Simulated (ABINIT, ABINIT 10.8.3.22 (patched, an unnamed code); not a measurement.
# A GW chain in ABINIT: H4C (I-43m)

Wanted: ground state, empty states, screening and self-energy for H4C (I-43m).

Program: ABINIT 10.8.3.22 (patched build). Level of theory: LDA and many-body steps on it, plane waves. Results are calculated unless marked as measured.

Most raw output is cut from this account.

## (1) Set-up

The structure is cubic, space group I-43m (No. 217). The conventional cell has a = 4.958 Å, b = 4.958 Å, c = 4.958 Å, α = 90.00°, β = 90.00°, γ = 90.00°. Nearest to H lie 1 C at 1.09 Å. Nearest to C lie 4 H at 1.09 Å. Farther neighbours are not listed.

The cell and positions are those that the Materials Project relaxed with its own functionals (PBE, PBE+U or r2SCAN), kept fixed.

## (2) Ground state

This step: ABINIT 10.8.3.22 (patched build); DFT, LDA, plane waves, norm-conserving pseudopotentials.

The ground-state density comes first.

The input, run.abi:

```
acell 3*1.0 Angstrom
rprim 
  -2.478924680900 2.478924680900 2.478924680900
  2.478924680900 -2.478924680900 2.478924680900
  2.478924680900 2.478924680900 -2.478924680900
ntypat 2
znucl 1 6
natom 5
typat 1 1 1 1 2
xred 
  0.000000000000 0.000000000000 0.746312870000
  0.746312870000 0.000000000000 0.000000000000
  0.000000000000 0.746312870000 0.000000000000
  0.253687130000 0.253687130000 0.253687130000
  0.000000000000 0.000000000000 0.000000000000
pp_dirpath "pseudos"
pseudos "H.upf, C.upf"
ecut 37
ngkpt 6 6 6
nshiftk 1
shiftk 0 0 0
kptopt 1
chksymbreak 0
nband 10
occopt 1
tolvrs 1e-10
nstep 60
prtwf 0
optforces 0
optstress 0
indata_prefix "in"
outdata_prefix "out"
tmpdata_prefix "tmp"
```

On the command line:

```bash
$ abinit run.abi > log
```

Wall time 19 s (1 MPI rank of Arm Neoverse V2, shared host); peak memory 0.09 GiB.

This step gave:

| Quantity | Value |
| --- | --- |
| total energy | -227.4597 eV |
| gap | 7.292 eV |
| k of the valence top | 0, 0, 0 |
| k of the conduction bottom | 0, 0, 0 |
| least direct gap | 7.292 eV |

The gap is direct, at Γ.

## (3) Bands along the symmetry lines

Levels along a band path, at the cheap level, show where the edges lie and whether the meshes to come will hold them.

The input, run.abi:

```
acell 3*1.0 Angstrom
rprim 
  -2.478924680900 2.478924680900 2.478924680900
  2.478924680900 -2.478924680900 2.478924680900
  2.478924680900 2.478924680900 -2.478924680900
ntypat 2
znucl 1 6
natom 5
typat 1 1 1 1 2
xred 
  0.000000000000 0.000000000000 0.746312870000
  0.746312870000 0.000000000000 0.000000000000
  0.000000000000 0.746312870000 0.000000000000
  0.253687130000 0.253687130000 0.253687130000
  0.000000000000 0.000000000000 0.000000000000
pp_dirpath "pseudos"
pseudos "H.upf, C.upf"
ecut 37
iscf -2
irdden 1
kptopt 0
nkpt 50
kpt 
  0.00000000 0.00000000 0.00000000
  0.06250000 -0.06250000 0.06250000
  0.12500000 -0.12500000 0.12500000
  0.18750000 -0.18750000 0.18750000
  0.25000000 -0.25000000 0.25000000
  0.31250000 -0.31250000 0.31250000
  0.37500000 -0.37500000 0.37500000
  0.43750000 -0.43750000 0.43750000
  0.50000000 -0.50000000 0.50000000
  0.43750000 -0.43750000 0.50000000
  0.37500000 -0.37500000 0.50000000
  0.31250000 -0.31250000 0.50000000
  0.25000000 -0.25000000 0.50000000
  0.18750000 -0.18750000 0.50000000
  0.12500000 -0.12500000 0.50000000
  0.06250000 -0.06250000 0.50000000
  0.00000000 0.00000000 0.50000000
  0.00000000 0.00000000 0.43750000
  0.00000000 0.00000000 0.37500000
  0.00000000 0.00000000 0.31250000
  0.00000000 0.00000000 0.25000000
  0.00000000 0.00000000 0.18750000
  0.00000000 0.00000000 0.12500000
  0.00000000 0.00000000 0.06250000
  0.00000000 0.00000000 0.00000000
  0.03125000 0.03125000 0.03125000
  0.06250000 0.06250000 0.06250000
  0.09375000 0.09375000 0.09375000
  0.12500000 0.12500000 0.12500000
  0.15625000 0.15625000 0.15625000
  0.18750000 0.18750000 0.18750000
  0.21875000 0.21875000 0.21875000
  0.25000000 0.25000000 0.25000000
  0.28125000 0.15625000 0.28125000
  0.31250000 0.06250000 0.31250000
  0.34375000 -0.03125000 0.34375000
  0.37500000 -0.12500000 0.37500000
  0.40625000 -0.21875000 0.40625000
  0.43750000 -0.31250000 0.43750000
  0.46875000 -0.40625000 0.46875000
  0.50000000 -0.50000000 0.50000000
  0.25000000 0.25000000 0.25000000
  0.21875000 0.21875000 0.28125000
  0.18750000 0.18750000 0.31250000
  0.15625000 0.15625000 0.34375000
  0.12500000 0.12500000 0.37500000
  0.09375000 0.09375000 0.40625000
  0.06250000 0.06250000 0.43750000
  0.03125000 0.03125000 0.46875000
  -0.00000000 0.00000000 0.50000000
istwfk *1
nband 11
nbdbuf 2
tolwfr 1e-08
nstep 40
prtwf 0
prtvol 0
indata_prefix "in"
outdata_prefix "out"
tmpdata_prefix "tmp"
```

On the command line:

```bash
$ abinit run.abi > log
```

Elapsed: 26 s, on 1 MPI rank; peak memory 0.1 GiB.

This step gave:

| Property | Result |
| --- | --- |
| gap | 7.292 eV |
| k of the valence top | 0, 0, 0 |
| k of the conduction bottom | 0, 0, 0 |
| least direct gap | 7.292 eV |

The gap is 7.292 eV, as in the run before at this level.

The electronic bands at the labelled points (eV, zero at the top of the highest filled band; v1 is the highest filled band, c1 the lowest empty one):

```csv
point,v4,v3,v2,v1,c1,c2,c3,c4
Γ,-8.08,0.00,0.00,0.00,7.29,12.25,12.25,12.25
halfway,-7.88,-0.45,-0.29,-0.29,9.05,11.92,12.10,12.10
H,-7.69,-0.58,-0.58,-0.58,10.41,10.41,13.38,13.38
halfway,-7.77,-0.71,-0.43,-0.31,10.28,10.56,12.01,12.50
N,-7.85,-0.83,-0.27,-0.02,9.30,10.70,10.97,15.27
halfway,-7.97,-0.43,-0.14,-0.01,8.22,11.49,11.50,13.38
Γ,-8.08,0.00,0.00,0.00,7.29,12.25,12.25,12.25
halfway,-7.93,-0.55,-0.11,-0.11,8.62,11.13,11.13,13.95
P,-7.83,-0.43,-0.43,-0.43,10.46,10.46,10.46,13.10
halfway,-7.79,-0.61,-0.61,-0.17,10.61,10.61,10.63,14.30
H,-7.69,-0.58,-0.58,-0.58,10.41,10.41,13.38,13.38
jump to P,-7.83,-0.43,-0.43,-0.43,10.46,10.46,10.46,13.10
halfway,-7.84,-0.71,-0.35,-0.14,9.79,10.58,10.68,14.15
N,-7.85,-0.83,-0.27,-0.02,9.30,10.70,10.97,15.27
```

## (4) Empty states on the mesh, 4×4×4 mesh, 113 bands

The sums over transitions need many empty states on a uniform mesh; this step solves for them.

The input, run.abi:

```
acell 3*1.0 Angstrom
rprim 
  -2.478924680900 2.478924680900 2.478924680900
  2.478924680900 -2.478924680900 2.478924680900
  2.478924680900 2.478924680900 -2.478924680900
ntypat 2
znucl 1 6
natom 5
typat 1 1 1 1 2
xred 
  0.000000000000 0.000000000000 0.746312870000
  0.746312870000 0.000000000000 0.000000000000
  0.000000000000 0.746312870000 0.000000000000
  0.253687130000 0.253687130000 0.253687130000
  0.000000000000 0.000000000000 0.000000000000
pp_dirpath "pseudos"
pseudos "H.upf, C.upf"
ecut 37
ngkpt 4 4 4
nshiftk 1
shiftk 0 0 0
kptopt 1
chksymbreak 0
iscf -2
irdden 1
istwfk *1
nband 113
nbdbuf 10
tolwfr 1e-09
nstep 60
prtvol 0
indata_prefix "in"
outdata_prefix "out"
tmpdata_prefix "tmp"
```

On the command line:

```bash
$ abinit run.abi > log
```

It took 89 s on 1 MPI rank; peak memory 0.13 GiB.

This step gave:

```
gap                                                           : 7.292 eV
k of the valence top                                          : 0, 0, 0
k of the conduction bottom                                    : 0, 0, 0
least direct gap                                              : 7.292 eV
k points computed                                             : 8
lowest point of the top converged band, above the valence top : 79.5168 eV
```

On this mesh the gap is 7.292 eV.

## (5) Screening, 4×4×4 mesh, 103 bands, screening to 176.9 eV

The RPA dielectric matrix is built and inverted for each q.

This step: RPA screening on LDA, plane waves, norm-conserving pseudopotentials.

Edit run.abi of step 4 so:

```diff
@@ -23,10 +23,11 @@
 chksymbreak 0
-iscf -2
-irdden 1
 istwfk *1
-nband 113
-nbdbuf 10
-tolwfr 1e-09
-nstep 60
-prtvol 0
+occopt 1
+irdwfk 1
+optdriver 3
+nband 103
+ecuteps 6.5
+inclvkb 2
+awtr 1
+symchi 1
 indata_prefix "in"
```

On the command line:

```bash
$ abinit run.abi > log
```

Elapsed: 37 s, on 1 MPI rank; peak memory 0.33 GiB.

This step gave:

```yaml
eps_infinity_with_local_fields_on_this_mesh_along_the_program_s_q_direction: 1.606
the_same_without_local_fields: 1.817
plasma_frequency: 13.45 eV
plane_waves_in_the_screening_matrix: 321
```

Local fields lower ε∞ by 12 %.

## (6) Self-energy, 4×4×4 mesh, 103 bands, screening to 176.9 eV

The self-energy is evaluated for the states that the input lists, and the levels follow from it, in one-shot runs by the linearised quasiparticle equation.

This step: G0W0 on LDA, plane waves, norm-conserving pseudopotentials.

Edit run.abi of step 5 so:

```diff
@@ -26,8 +26,15 @@
 irdwfk 1
-optdriver 3
+optdriver 4
 nband 103
+gwcalctyp 0
+ecutsigx 37
+symsigma 1
+nkptgw 1
+kptgw 
+  0.0000000000 0.0000000000 0.0000000000
+bdgw 
+  2 8
 ecuteps 6.5
-inclvkb 2
-awtr 1
-symchi 1
+irdscr 1
+ppmodel 1
 indata_prefix "in"
```

On the command line:

```bash
$ abinit run.abi > log
```

Elapsed: 25 s, on 1 MPI rank; peak memory 0.37 GiB.

Numbers from this step:

- G0W0 gap on the points computed: 11.85 eV
- starting gap on the mesh: 7.292 eV
- k of the valence top: 0, 0, 0
- k of the conduction bottom: 0, 0, 0
- Z at the valence top: 0.838
- Z at the conduction bottom: 0.897
- least direct G0W0 gap on the computed points: 11.85 eV

The gap on the mesh goes from 7.29 eV to 11.85 eV, a correction of +4.56 eV.

Limits: finite bands, cutoff and mesh. v1 is the top filled band, c1 the lowest empty one. The levels before and after the correction (eV, zero at the valence-band top of each column):

```
           conduction bottom  valence top
Kohn-Sham               7.29         0.00
     G0W0              11.85         0.00
```

```
             level  energy (eV)
Kohn-Sham  Γ v3-v1        0.000
Kohn-Sham     Γ c1        7.292
Kohn-Sham  Γ c2-c4       12.251
     G0W0  Γ v3-v1        0.000
     G0W0     Γ c1       11.849
     G0W0  Γ c2-c4       17.493
```

## (7) Where the time went

Times are wall times on 1 MPI rank of Arm Neoverse V2, shared host, good to a factor of about two.

```csv
step,time,share,memory (GiB)
ground state,19 s,10 %,0.09
bands along the symmetry lines,26 s,13 %,0.1
empty states on the mesh,89 s,45 %,0.13
screening,37 s,19 %,0.33
self-energy,25 s,13 %,0.37
```

## (8) Summary of results

```json
{
 "LDA gap": "7.29 eV, direct",
 "G0W0 gap on the mesh": "11.85 eV",
 "GW settings": "4×4×4 mesh, 103 bands, screening to 176.9 eV, Godby-Needs plasmon pole",
 "known limits": "not at the basis limit"
}
```

**Reading.** G0W0 moves the gap on the mesh from 7.29 eV to 11.85 eV (+4.56 eV), with Z of 0.84 and 0.90 at the edges. Local fields lower the RPA ε∞ on this mesh from 1.82 to 1.61. Only 1 of the mesh's irreducible points was corrected, so a valley elsewhere could overtake. The dearest step here is «empty states on the mesh». Bands and cutoff are finite, so the gap is not at the basis limit. The miss can reach some tenths of an eV and take either sign; the mesh is an error of its own. In the G0W0 run levels were corrected at 1 k point alone, so a gap called «on the mesh» is the least over those, and an edge elsewhere would be missed.

[Paths, hosts, dates, memory and timing lines, banners, echoed tables and standing remarks are left out of the program output.]

[Logs are printed without paths, hosts, clocks, repeated set-up lines and the standing remarks that a program may print on its own settings, such as how far it seeks lower states.]

[Runs of the session that timed out or met a known fault of the program may be left out.]

[Hosts, paths, dates, database ids (printed as entryN), source tags and the programs' standing remarks are cut or masked in the printed files.]

[G0W0 gaps are taken among the corrected bands and points alone; a level outside them can change the order at an edge.]

[Where the unnamed code stands beside ABINIT at settings called matched, ABINIT's density can come from a denser mesh and the files from another edition; pairs whose starting gaps differed by over 0.03 eV were left out, so agreement reads better than it is.]
